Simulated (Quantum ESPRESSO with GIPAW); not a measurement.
# From a shielding tensor to span, skew and asymmetry: 17O in Ta2O5

A GIPAW calculation (PBEsol, plane-wave PAW, Quantum ESPRESSO with GIPAW in a patched development version; no macroscopic shape term) gives this shielding tensor, in ppm and Cartesian axes, for one O site of Ta2O5 (atom 3; bound to Ta2; site symmetry 2/m):

```
   -177.86      240.58       77.01
    240.58     -177.86       77.01
     59.84       59.84     -346.78
```

The cell is the I4/mmm form of a database entry, atoms relaxed, static and at 0 K, with no spin-orbit coupling beside its heavy atoms.

**Task.** Find the isotropic shielding, the principal values, span and skew, and the reduced anisotropy and asymmetry.

1. The isotropic value is a third of the trace: (-177.86 − 177.86 − 346.78) / 3 = -234.2 ppm.

2. Line positions depend to first order on the symmetric part alone, (σ + σᵀ)/2. The antisymmetric part, at most 8.6 ppm here, drops out. Less the isotropic value, the symmetric part is

```
     56.31      240.58       68.43
    240.58       56.31       68.43
     68.43       68.43     -112.61
```

3. For this traceless matrix D, let p = tr(D²)/6 = 25585 and q = det(D)/2 = 3943206. With φ = arccos(q / p^(3/2)) / 3 = 5.17°, the eigenvalues are 2√p cos(φ + 120°·m): 318.6, -134.3 and -184.3. So σ11 = -418.4, σ22 = -368.5 and σ33 = 84.4 ppm.

4. Span Ω = σ33 − σ11 = 502.9 ppm. Skew κ = 3(σ_iso − σ22)/Ω = 0.80.

5. In the Haeberlen order, zz is the value farthest from σ_iso (84.4), yy the nearest (-368.5). The reduced anisotropy is σ_zz − σ_iso = 318.6 ppm and η = (σ_yy − σ_xx)/(σ_zz − σ_iso) = 0.16.

6. From the shielding alone, a static powder pattern of a rigid site is 502.9 ppm wide, with its peak 452.9 ppm from the most shielded edge; the quadrupolar coupling of this nucleus reshapes it and can swamp it.

Measured cost of this study's runs, whether or not they are used above (PBEsol, Ta2O5, 7 atoms, k-mesh 7×7×7, cutoff 55 Ry), all on 8 MPI ranks of Intel Xeon Platinum 8559C (Emerald Rapids), shared host:

| program | run | wall time |
| --- | --- | --- |
| Quantum ESPRESSO's pw.x | SCF | 3.8 min |
| Quantum ESPRESSO's gipaw.x | NMR shieldings | 22 min |

Each time is that of one step. Some steps read the files of earlier runs, which need not all be listed here.

[Banner, clock, file and message-heading lines were taken out of the pw.x and gipaw.x logs.]

[Logs are printed without paths, hosts, clocks, repeated set-up lines and the standing remarks that a program may print on its own settings, such as how far it seeks lower states.]

[Hosts, paths, dates, database ids (printed as entryN), source tags and the programs' standing remarks are cut or masked in the printed files.]

[This study's Quantum ESPRESSO runs used a patched development version (8.0dev).]
